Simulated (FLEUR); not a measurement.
# MnPt: which magnetic order is lowest, part 3 of 3

Does MnPt prefer parallel or opposed moments?

FLEUR MaX-R8.1; PBE; all-electron FLAPW, Dirac cores, scalar-relativistic bands.

So far, largest spin moment in the muffin-tin sphere (μB): step 2 (run 1 (ferro +)) 3.74; step 4 (order 3, typed as antiferro q=(0,1/2,0) +-) 3.73; step 5 (order 4, typed as antiferro q=(1/2,1/2,1/2) +-) 3.69; step 6 (start 5: antiferro q=(0,0,1/2) +-) 3.76; step 7 (order 6, typed as antiferro q=(1/2,1/2,0) +-) 3.76.

## 9. Spin–orbit coupling, moments along [001]

Level of this step: PBE; all-electron FLAPW, Dirac cores, scalar-relativistic bands with spin-orbit coupling (FLEUR).

Spin–orbit coupling ties the spins to the lattice and lets orbital moments form.

A new self-consistent run of the start antiferro q=(1/2,1/2,0) +-, with the moments along z.

inp.xml reads:

```
<?xml version="1.0" encoding="UTF-8" standalone="no"?>
<fleurInput fleurInputVersion="0.39">
   <comment>
      MnPt
   </comment>
   <calculationSetup>
      <cutoffs Kmax="3.6" Gmax="10.8" GmaxXC="10.8" numbands="142"/>
      <scfLoop itmax="90" minDistance="0.00002" maxIterBroyd="15" imix="Anderson" alpha="0.05" precondParam="0.0" spinf="2.0" sdNocoIR="T"/>
      <coreElectrons ctail="T" frcor="F" kcrel="0" coretail_lmax="0"/>
      <xcFunctional name="pbe" relativisticCorrections="F"/>
      <magnetism jspins="2"/>
      <soc l_soc="T" theta="0.0" phi="0.0" spav="F"/>
      <expertModes spex="0" secvar="F"/>
      <geometryOptimization l_f="F" forcealpha="1.0" forcemix="BFGS" epsdisp="0.00001" epsforce="0.00001"/>
      <ldaU l_linMix="F" mixParam="0.05" spinf="1.0"/>
   </calculationSetup>
   <cell>
      <bzIntegration valenceElectrons="62.0" mode="hist" fermiSmearingEnergy="0.0055124">
         <kPointListSelection listName="default-1"/>
         <xi:include xmlns:xi="http://www.w3.org/2001/XInclude" href="kpts.xml"> </xi:include>
      </bzIntegration>
      <xi:include xmlns:xi="http://www.w3.org/2001/XInclude" href="sym.xml"> </xi:include>
      <bulkLattice scale="1.0">
         <bravaisMatrix>
            <row-1>   10.6958498652359992     0.0000000000000000     0.0000000000000000</row-1>
            <row-2>    5.3479249326179996     5.3479249326179996     0.0000000000000000</row-2>
            <row-3>    0.0000000000000000     0.0000000000000000     6.9163976160359999</row-3>
         </bravaisMatrix>
      </bulkLattice>
   </cell>
   <atomSpecies>
      <species name="Manganese 3.500" element="Mn" atomicNumber="25">
         <mtSphere radius="2.5" gridPoints="827" logIncrement="0.015"/>
         <atomicCutoffs lmax="10" lnonsphr="8"/>
         <electronConfig flipSpins="F">
            <coreConfig>(1s1/2) (2s1/2) (2p1/2) (2p3/2)</coreConfig>
            <valenceConfig>(3s1/2) (3p1/2) (3p3/2) (4s1/2) (3d3/2) (3d5/2)</valenceConfig>
            <stateOccupation state="(3d3/2)" spinUp="1.25" spinDown="0.75"/>
            <stateOccupation state="(3d5/2)" spinUp="3.0" spinDown="0.0"/>
         </electronConfig>
         <energyParameters s="4" p="4" d="3" f="4"/>
         <lo type="SCLO" l="0" n="3" eDeriv="0"/>
         <lo type="SCLO" l="1" n="3" eDeriv="0"/>
      </species>
      <species name="Manganese -3.500" element="Mn" atomicNumber="25">
         <mtSphere radius="2.5" gridPoints="827" logIncrement="0.015"/>
         <atomicCutoffs lmax="10" lnonsphr="8"/>
         <electronConfig flipSpins="F">
            <coreConfig>(1s1/2) (2s1/2) (2p1/2) (2p3/2)</coreConfig>
            <valenceConfig>(3s1/2) (3p1/2) (3p3/2) (4s1/2) (3d3/2) (3d5/2)</valenceConfig>
            <stateOccupation state="(3d3/2)" spinUp="0.75" spinDown="1.25"/>
            <stateOccupation state="(3d5/2)" spinUp="0.0" spinDown="3.0"/>
         </electronConfig>
         <energyParameters s="4" p="4" d="3" f="4"/>
         <lo type="SCLO" l="0" n="3" eDeriv="0"/>
         <lo type="SCLO" l="1" n="3" eDeriv="0"/>
      </species>
      <species name="Platinum (Pt)" element="Pt" atomicNumber="78">
         <mtSphere radius="2.5" gridPoints="827" logIncrement="0.016"/>
         <atomicCutoffs lmax="10" lnonsphr="8"/>
         <electronConfig flipSpins="F">
            <coreConfig>(1s1/2) (2s1/2) (2p1/2) (2p3/2) (3s1/2) (3p1/2) (3p3/2) (4s1/2) (3d3/2) (3d5/2) (4p1/2) (4p3/2) (5s1/2) (4d3/2) (4d5/2) (4f5/2) (4f7/2)</coreConfig>
            <valenceConfig>(5p1/2) (5p3/2) (6s1/2) (5d3/2) (5d5/2)</valenceConfig>
            <stateOccupation state="(6s1/2)" spinUp="0.500000" spinDown="0.500000"/>
            <stateOccupation state="(5d3/2)" spinUp="1.800000" spinDown="1.800000"/>
            <stateOccupation state="(5d5/2)" spinUp="2.700000" spinDown="2.700000"/>
         </electronConfig>
         <energyParameters s="6" p="6" d="5" f="5"/>
         <lo type="SCLO" l="1" n="5" eDeriv="0"/>
      </species>
   </atomSpecies>
   <atomGroups>
      <atomGroup species="Manganese 3.500">
         <relPos label="                   1">.0000000000 .0000000000 .0000000000</relPos>
         <force calculate="T" relaxXYZ="TTT"/>
      </atomGroup>
      <atomGroup species="Manganese -3.500">
         <relPos label="                   2">1.000/2.000 .0000000000 .0000000000</relPos>
         <force calculate="T" relaxXYZ="TTT"/>
      </atomGroup>
      <atomGroup species="Platinum (Pt)">
         <relPos label="                   3">.0000000000 1.000/2.000 1.000/2.000</relPos>
         <force calculate="T" relaxXYZ="TTT"/>
      </atomGroup>
      <atomGroup species="Platinum (Pt)">
         <relPos label="                   4">1.000/2.000 1.000/2.000 1.000/2.000</relPos>
         <force calculate="T" relaxXYZ="TTT"/>
      </atomGroup>
   </atomGroups>
   <output dos="F" band="F" slice="F">
      <bandDOS minEnergy="-.5*Htr" maxEnergy="0.5*Htr" sigma="0.015" storeEVData="T"/>
      <plotting iplot="0" polar="F">
         <plot TwoD="T" vec1="  1.0  0.0  0.0" vec2="  0.0  1.0  0.0" vec3="  0.0  0.0  1.0" zero="  0.0  0.0  0.0" file="plot"/>
      </plotting>
      <moessbauerParams electricFieldGradient="F" isomerShift="F" coreHyperfine="F" valenceHyperfine="F"/>
   </output>
</fleurInput>
```

crystal.txt reads:

```
MnPt
&input film=F cartesian=F /
5.66000000000  0.00000000000  0.00000000000
2.83000000000  2.83000000000  0.00000000000
0.00000000000  0.00000000000  3.66000000000
1.8897261246
1.0 1.0 1.0

4
25 0.00000000000  0.00000000000  0.00000000000 : 3.500
25 0.50000000000  0.00000000000  0.00000000000 : -3.500
78 0.00000000000  0.50000000000  0.50000000000
78 0.50000000000  0.50000000000  0.50000000000

&soc 0.0000000 0.0000000 /
&kpt div1=7 div2=14 div3=10 gamma=T /
```

Started as:

```console
$ OMP_NUM_THREADS=1 inpgen -f crystal.txt > inpgen.log  # inp.xml is then edited as shown
$ OMP_NUM_THREADS=1 mpirun -n 4 fleur_MPI > fleur.log
```

What it wrote:

```text
[banner, memory and clock lines left out]
Welcome to FLEUR        (www.flapw.de)
      MaX-Release 8.1          (www.max-centre.eu)

 ========== k-point set info ==========
 Selected k-point list: default-1
 k-point list type: mesh
 7 x 14 x 10
 Number of k points: 300

 [... set-up left out ...]
 Iteration:     1   Distance:      27.05649693 me/bohr^3
 Iteration:     2   Distance:      16.04705270 me/bohr^3
 Iteration:     3   Distance:      11.20821733 me/bohr^3
 Iteration:     4   Distance:       6.80532197 me/bohr^3
 Iteration:     5   Distance:       5.35145592 me/bohr^3
 Iteration:     6   Distance:       4.29892161 me/bohr^3
 Iteration:     7   Distance:       2.02800915 me/bohr^3
 Iteration:     8   Distance:       1.16547755 me/bohr^3
 Iteration:     9   Distance:       0.60176837 me/bohr^3
 Iteration:    10   Distance:       0.37301315 me/bohr^3
 Iteration:    11   Distance:       0.17122870 me/bohr^3
 Iteration:    12   Distance:       0.03288040 me/bohr^3
 Iteration:    13   Distance:       0.02317583 me/bohr^3
 Iteration:    14   Distance:       0.00399221 me/bohr^3
[... lines left out ...]
 Iteration:    18   Distance:       0.00101946 me/bohr^3
 Iteration:    19   Distance:       0.00047210 me/bohr^3
 Iteration:    20   Distance:       0.00020817 me/bohr^3
 Iteration:    21   Distance:       0.00016785 me/bohr^3
 Iteration:    22   Distance:       0.00013030 me/bohr^3
 Iteration:    23   Distance:       0.00008319 me/bohr^3
 Iteration:    24   Distance:       0.00001354 me/bohr^3

 ********************************************************************
 Run finished successfully
 Stop message:
   all done
 ********************************************************************

--- out.xml (last complete iteration) ---
<iteration numberForCurrentRun="   24" overallNumber="   24">
         [... left out ...]
         <bandgap value="0.0000000000" units="eV"/>
         <sumValenceSingleParticleEnergies value="-35.1508331422" units="Htr"/>
         <FermiEnergy value="0.4175353032" units="Htr"/>
         [... left out ...]
         <magneticMomentsInMTSpheres units="muBohr">
            <globalMagMoment atomType="1" vec="0.00000   0.00000   3.74637"/>
            <globalMagMoment atomType="2" vec="0.00000   0.00000  -3.74637"/>
            <globalMagMoment atomType="3" vec="0.00000   0.00000   0.00000"/>
            <globalMagMoment atomType="4" vec="0.00000   0.00000   0.00000"/>
         </magneticMomentsInMTSpheres>
         <orbitalMomentsInMTSpheres units="muBohr">
            <globalMagMoment atomType="1" vec="0.00000   0.00000   0.03495"/>
            <globalMagMoment atomType="2" vec="0.00000   0.00000  -0.03495"/>
            <globalMagMoment atomType="3" vec="0.00000   0.00000   0.00000"/>
            <globalMagMoment atomType="4" vec="0.00000   0.00000   0.00000"/>
         </orbitalMomentsInMTSpheres>
         [... left out ...]
         <totalEnergy value="   -39210.9266621880" units="Htr">
            <sumOfEigenvalues value="   -23999.9236481533">
               <coreElectrons value="-23964.7728150111"/>
               <valenceElectrons value="-35.1508331422"/>
            </sumOfEigenvalues>
         [... left out ...]
            <freeEnergy value="-39210.9299363649"/>
            <extrapolationTo0K value="-39210.9282992764"/>
         </totalEnergy>
         <densityConvergence units="me/bohr^3">
            <chargeDensity spin="1" distance="0.0000094695"/>
            <chargeDensity spin="2" distance="0.0000094942"/>
            <overallChargeDensity distance="0.0000135356"/>
            <spinDensity distance="0.0000132820"/>
         </densityConvergence>
      </iteration>
```

Wall time 23 min (4 MPI ranks of Arm Neoverse V1, shared host); peak memory 1.3 GiB.

Spin moment in the muffin-tin sphere by atom:

```
atom  spin moment in the muffin-tin sphere (μB)
 Mn1                                       3.75
 Mn2                                      -3.75
 Pt3                                       0.00
 Pt4                                       0.00
```

This step gave:

```yaml
free_energy: -1066983.7596 eV
program_s_band_gap_on_this_mesh_in_a_metal_only_a_level_spacing: 0 eV
magnetization: 0 μB
final_state: antiferromagnetic
orbital_moment_along_the_spin: 0.03495 μB
```

Orbital moment in the sphere, along the spin axis by atom:

```
atom  orbital moment in the sphere, along the spin axis (μB)
 Mn1                                                  0.0350
 Mn2                                                 -0.0350
 Pt3                                                  0.0000
 Pt4                                                  0.0000
```

## 10. What came out

| Item | Value |
| --- | --- |
| lowest state found | antiferromagnetic (typed antiferro q=(1/2,1/2,0) +-) |
| largest site spin moment | 3.76 μB |
| next finished state | antiferromagnetic, 63.0 meV a seeded atom higher |
| orbital moment on the atom of largest spin, along its spin (spin–orbit run) | 0.0350 μB |

What this shows: The lowest state found is antiferromagnetic, reached from the start antiferro q=(1/2,1/2,0) +-, with moments up to 3.76 μB. The next finished state costs 63 meV a seeded atom. The k meshes of the cells are not all equivalent, which blurs small differences. On the atom of largest spin the orbital moment is almost quenched. This is the lowest of 6 finished starts, no proof of the ground state.

[Logs and program files are shortened in this print: banners, set-up blocks, solver, clock and traceback lines can be left out without a mark of their own.]

[Logs are printed without paths, hosts, clocks, repeated set-up lines and the standing remarks that a program may print on its own settings, such as how far it seeks lower states.]

[Hosts, paths, dates, database ids (printed as entryN), source tags and the programs' standing remarks are cut or masked in the printed files.]

[Where a cell is said to come from a database of computed structures, the database is the Materials Project.]
